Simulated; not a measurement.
# What other settings do to the phonons of MgH2 (Fm-3m), part 2 of 3

Wanted: the effect of changed and faulty phonon settings on MgH2 (Fm-3m).

DFT PBEsol, scalar-relativistic, plane waves, norm-conserving pseudopotentials.

So far, highest frequency on the path or at a solved wavevector (cm⁻¹): step 3 (the dispersion) 1272.

### 4. Test: another q mesh

The change under test: another q mesh. The response couples k to k + q. Against the base run the input also has a cap on SCF iterations.

input.yaml reads:

```yaml
crystal:
  lattice:
    - [0.0, 2.3644772613, 2.3644772613]
    - [2.3644772613, 0.0, 2.3644772613]
    - [2.3644772613, 2.3644772613, 0.0]
  atoms:
    - { symbol: Mg, position: [0.0, 0.0, 0.0] }
    - { symbol: H, position: [0.75, 0.75, 0.75] }
    - { symbol: H, position: [0.25, 0.25, 0.25] }
kpoints:
  mp_grid: { grid: [16, 16, 16] }
hamiltonian:
  xc: pbesol
  pseudopotentials: { kind: nc }
scf:
  occupations: { method: methfessel_paxton, width: 0.15 }
  max_iter: 60
output:
  eigenvalues: true
phonons:
  method: dfpt
  qmesh: [3, 3, 3]
  temperatures: { t_max: 1000, t_step: 50 }
  qpath:
    path:
      - [[0.0, 0.0, 0.0], [0.5, 0.0, 0.5], [0.625, 0.25, 0.625]]
      - [[0.375, 0.375, 0.75], [0.0, 0.0, 0.0], [0.5, 0.5, 0.5], [0.5, 0.25, 0.75], [0.5, 0.0, 0.5]]
    npoints: 10
```

Launch:

```sh
dft run input.yaml --threads 4 --pin off --max-ram 7168MiB --backend cpu --events-out ev --progress --plain --runs-dir out
```

Numbers of over 12 decimals in the logs are rounded to 6 here.

What it wrote:

```text
Warning: phonons: the dynamical matrix that this run interpolates holds no multipole term above the dipole-dipole one, and a site of this crystal is no centre of inversion, so its interpolated transverse optical and acoustic branches and sound speeds can stay off near Gamma, and the density of states and the thermodynamics with them. What a run solves at a wave vector of phonons.qpoints, Gamma apart, where the deck admits one, is free of this, and under fd what a larger phonons.supercell samples
Warning: the 16x16x16 k mesh does not hold 26 of the 27 requested q, among them q = (0, 0, 0.333333) of phonons.qmesh (the mesh's divisions times q: (0, 0, 5.333333)), which it misses, and the deck smears. If the converged state has partly filled bands (fractional occupations, or a band filled at one k or k + q and empty at another: a metal; a gapped crystal whose smearing reaches a band edge, as Fermi-Dirac does for a gap under about twenty widths; or one whose k mesh leaves the Fermi level beyond a band edge at some k + q) the run will refuse this, after the SCF or at the pair pass of the first q whose k + q partners show such bands. [rest of the remark cut]
Warning: the 16x16x16 k mesh does not hold 26 of the 27 requested q, among them q = (0, 0, 0.333333) of phonons.qmesh (the mesh's divisions times q: (0, 0, 5.333333)), which it misses. Where each spin channel of the converged state fills one whole number of bands, its own, at every k and k + q (a gapped crystal under scf.occupations.method: fixed, without spin polarisation, is such a state), the run solves such a q a [...]
zone centre: on kpoints.mp_grid the ground state, and the responses unless they are solved on pairs of k-points, stand on 349 of the mesh's 4096 k-points, reduced under 8 symmetry operations, with k and −k counted as one. Each operation leaves every solved displacement unchanged or reverses it
Engine: dft, aarch64-unknown-linux-gnu
Pseudopotentials: kind: nc
Pseudopotential: Mg, nc, valence charge 10, recommended cutoff 1142.878222 eV (normal), Mg.nc.paw (PseudoDojo's, or run here from an input of PseudoDojo's: the run reads no file of this project's for it)
Pseudopotential: H, nc, valence charge 1, recommended cutoff 979.609905 eV (normal), H.nc.paw (PseudoDojo's, or run here from an input of PseudoDojo's: the run reads no file of this project's for it)
Functional definition: PBEsol
  exchange = pbesol_x
  correlation = pbesol_c
Crystal: 3 atoms, lattice volume = 26.438 Å³
Basis set: ecut = 1142.878222 eV (smoothed over ±3.0 %; plane waves to 1189.1 eV, density to 4756.2 eV), 2445 PW (Γ), exchange–correlation on 80×80×80 points (8 copies of the dense FFT grid, shifted against one another)
Bands: 10, of which v1, the nominal top of the filled ones, is band 6 counted from 1 (5 counted from 0)
[...]
SCF iter   8: F=-1645.344839 eV  HF=-1645.344839 eV  |F-HF|=2.27e-13  |Δ(HF+E_count)|=  1.82e-12  S|Δr|=    0.00e0  Δρ=5.31e-8  dr2=9.19e-14  ethr=1.00e-12  ⟨swp⟩=7.0  Hψ=18386  notcnv=0
SCF 1 converged in 8 iterations: F = -1645.344839 eV  dr2 = 9.19e-14
k-points: 145 of 4096
[...]
eigensolver tolerance schedule: the retry pair's looser diagonalisation over-reported the residual by 442146.68 of it (diagonalisation noise at an unbounded share of the residual, at the tolerance the schedule requests for it); recorded, not acted on — ethr = c·dr2/N_el stays at c = 1.0e-1
[...]
SCF 2 converged in 3 iterations: F = -1645.344839 eV  dr2 = 1.20e-12
phonons: the bands overlap, so this run is a metal and interpolates without the dipole-dipole term. If the crystal is really an insulator or semiconductor, its LO-TO splitting is missing
DFPT response loops at Γ: preconditioner auto → Kerker (q_TF=auto, 2.392 Å⁻¹) (partly filled bands, converged f_vac=0.000); β = 1.00, the filter's whole step (`scf.mixing.beta` (0.50) is not read by the response loops under this deck's `scf.mixing.preconditioner`; to damp them name `kerker` or `kerker_dos`, under which they read `scf.mixing.beta`, and type it under 1.00, their step now; both keys bind the ground state too); Broyden in place of MSR1
Step failed. What follows is not a result of the run: it is the report of the last solve that finished, which converged after 8 SCF iterations.
Free energy (F): -1645.344839 eV
Harris-Foulkes:  -1645.344839 eV  (|F-HF|=2.27e-13)
Internal energy: -1645.344824 eV  (E = F + TS)
E sigma→0 (E₀):  -1645.344836 eV
Entropy (-TS):   -0.000015 eV (-0.005 meV/atom)
Fermi energy:    5.747623 eV
--- Per-component energies (eV) ---
  E_band       = -361.184449
  E_kinetic    = 954.032523
  E_local      = -1695.755395  (includes V_loc(G=0)·N_el)
  E_nonlocal   = -498.634037
  E_hartree    = 590.900562
  E_xc         = -231.727301
  E_vxc        = -302.628659  (∫ρ·V_xc dr)
  E_ewald      = -764.161176
  E_smearing   = -0.000015  (= −TS)
  E_closure    = 0.000000  (closes the sum)
  Σ components = -1645.344839   (vs F -1645.344839, Δ=0.00e0)
--- Band table (eV; the first three rows and the last of 349) ---
  k-point 0: bands = ["-70.3375", "-37.2781", "-37.2781", "-37.2781", "-4.3526", "6.8761", "15.1466", "15.1466", "15.1466", "17.7239"]
  k-point 1: bands = ["-70.3374", "-37.2789", "-37.2782", "-37.2782", "-4.2794", "6.7026", "14.7097", "15.0228", "15.0228", "17.9779"]
  k-point 2: bands = ["-70.3372", "-37.2812", "-37.2786", "-37.2786", "-4.0607", "6.1994", "13.9307", "14.7626", "14.7626", "17.3973"]
  k-point 348: bands = ["-70.3354", "-37.2921", "-37.2921", "-37.2859", "1.3079", "1.3079", "6.6034", "7.2236", "15.5998", "15.5998"]
End of that report.
Error: the 16x16x16 k mesh cannot serve 26 of the 27 requested q, among them q = (0, 0, 0.333333) of phonons.qmesh (the mesh's divisions times q: (0, 0, 5.333333)), which it misses, and this state has partly filled bands (fractional occupations, or a band filled at one k or k + q and empty at another: a metal; a gapped crystal whose smearing reaches a band edge, as Fermi-Dirac does for a gap under about twenty widths; or one whose k mesh leaves the Fermi level beyond a band edge at some k + q). For such a state the DFPT dynamical matrix is right only where every k + q is again a mesh point; [rest of the remark cut]
```

Wall time 14 s (4 threads of Arm Neoverse V2, shared host); peak memory 2.1 GiB.

The run ended with an error after its SCF cycle had converged; no result of it is taken.

The fault put into the input: a q mesh that the k mesh doesn't hold.

### 5. Test: Gaussian smearing 0.3 eV

The change under test: Gaussian smearing 0.3 eV. Smearing changes how the states near the Fermi level or the gap screen a displacement. Against the base run the input also has a 2×2×2 q mesh.

Edit input.yaml of step 4 so:

```diff
@@ -15,4 +15,3 @@
 scf:
-  occupations: { method: methfessel_paxton, width: 0.15 }
-  max_iter: 60
+  occupations: { method: gaussian, width: 0.3 }
 output:
@@ -21,3 +20,3 @@
   method: dfpt
-  qmesh: [3, 3, 3]
+  qmesh: [2, 2, 2]
   temperatures: { t_max: 1000, t_step: 50 }
```

What it wrote:

```text
[...]
Crystal: 3 atoms, lattice volume = 26.438 Å³
Basis set: ecut = 1142.878222 eV, 2277 PW (Γ), exchange–correlation on 80×80×80 points (8 copies of the dense FFT grid, shifted against one another)
Bands: 10, of which v1, the nominal top of the filled ones, is band 6 counted from 1 (5 counted from 0)
Symmetry: 48 space group operations
k-points: 145 of 4096
[...]
SCF iter   1: F=—  HF=-1645.908029 eV  |F-HF|=—  |Δ(HF+E_count)|=         —  Δρ=8.38e-2  dr2=1.59e0  ethr=3.10e-3  ⟨swp⟩=5.3  Hψ=9506  notcnv=0
[...]
SCF iter   8: F=-1645.350789 eV  HF=-1645.350789 eV  |F-HF|=4.55e-13  |Δ(HF+E_count)|=  4.09e-12  Δρ=1.03e-7  dr2=3.37e-13  ethr=1.00e-12  ⟨swp⟩=7.1  Hψ=7886  notcnv=0
SCF 1 converged in 8 iterations: F = -1645.350789 eV  dr2 = 3.37e-13
[...]
SCF iter   3: F=-1645.350789 eV  HF=-1645.350789 eV  |F-HF|=4.55e-13  |Δ(HF+E_count)|=  6.82e-13  Δρ=1.25e-7  dr2=1.10e-12  ethr=1.00e-12  ⟨swp⟩=1.0  Hψ=3487  notcnv=0
SCF 2 converged in 3 iterations: F = -1645.350789 eV  dr2 = 1.10e-12
[...]
SCF converged after 8 iterations
Free energy (F): -1645.350789 eV
[...]
Internal energy: -1645.339485 eV  (E = F + TS)
E sigma→0 (E₀):  -1645.345137 eV
Entropy (-TS):   -0.011304 eV (-3.768 meV/atom)
Fermi energy:    5.737738 eV
[...]
--- Band table (eV; the first three rows and the last of 145) ---
[...]
ASR residual: 1.269e-3 → 0.000e0 eV/Å²; symmetrization residual: 2.204e-6 eV/Å²
  ASR residual per site (eV/Å²): 1.27e-3 1.81e-6 1.81e-6
  Γ frequencies (cm⁻¹): 0.00 0.00 0.00 707.59 707.59 707.59 1121.41 1121.41 1121.41
--- Phonons (arbitrary-q DFPT): 3 irreducible q on the 2×2×2 mesh ---
[...]
interpolated dispersion: 62 rows × 9 modes
[...]
```

It took 56 s on 4 threads; peak memory 2.3 GiB; 3.6 min of CPU time.

This step gave:

- sum-rule residual before enforcement: 0.001269 eV/Å²
- lowest frequency on the path: -1174 cm⁻¹
- highest frequency on the path or at a solved wavevector: 1306 cm⁻¹
- highest optical mode at the zone centre (no LO-TO term): 1121 cm⁻¹
- lowest mode on the q mesh (acoustic modes at Γ apart): -1174 cm⁻¹

Frequencies (cm⁻¹) solved at each irreducible wavevector; negative means imaginary. Frequencies by wavevector, by row:

```
q in reciprocal lattice units  star  mode 1  mode 2  mode 3  mode 4  mode 5  mode 6  mode 7  mode 8  mode 9
                        0 0 0     1       0       0       0   707.6   707.6   707.6    1121    1121    1121
                     0 0 -0.5     4   172.2   172.2   276.6   973.8   973.8   979.2   979.2    1027    1039
                  0 -0.5 -0.5     3   -1174   197.1   197.1   331.4   331.4   354.9    1202    1202    1271
```

Patterns of degenerate modes are one choice out of their space. Modes at Γ, with each element's share of the kinetic energy:

| mode | frequency (cm⁻¹) | symmetry | Mg % | H % |
| --- | --- | --- | --- | --- |
| 1 | 0.0 | acoustic | 92 | 8 |
| 2 | 0.0 | acoustic | 92 | 8 |
| 3 | 0.0 | acoustic | 92 | 8 |
| 4 | 707.6 | T1u | 8 | 92 |
| 5 | 707.6 | T1u | 8 | 92 |
| 6 | 707.6 | T1u | 8 | 92 |
| 7 | 1121.4 | T2g | 0 | 100 |
| 8 | 1121.4 | T2g | 0 | 100 |
| 9 | 1121.4 | T2g | 0 | 100 |

With Gaussian smearing 0.3 eV the modes at Γ move by up to 2.1 cm⁻¹.

(Part 2 of 3 ends here.)

[Logs are printed without paths, hosts, clocks, repeated set-up lines and the standing remarks that a program may print on its own settings, such as how far it seeks lower states.]

[Hosts, paths, dates, database ids (printed as entryN), source tags and the programs' standing remarks are cut or masked in the printed files.]
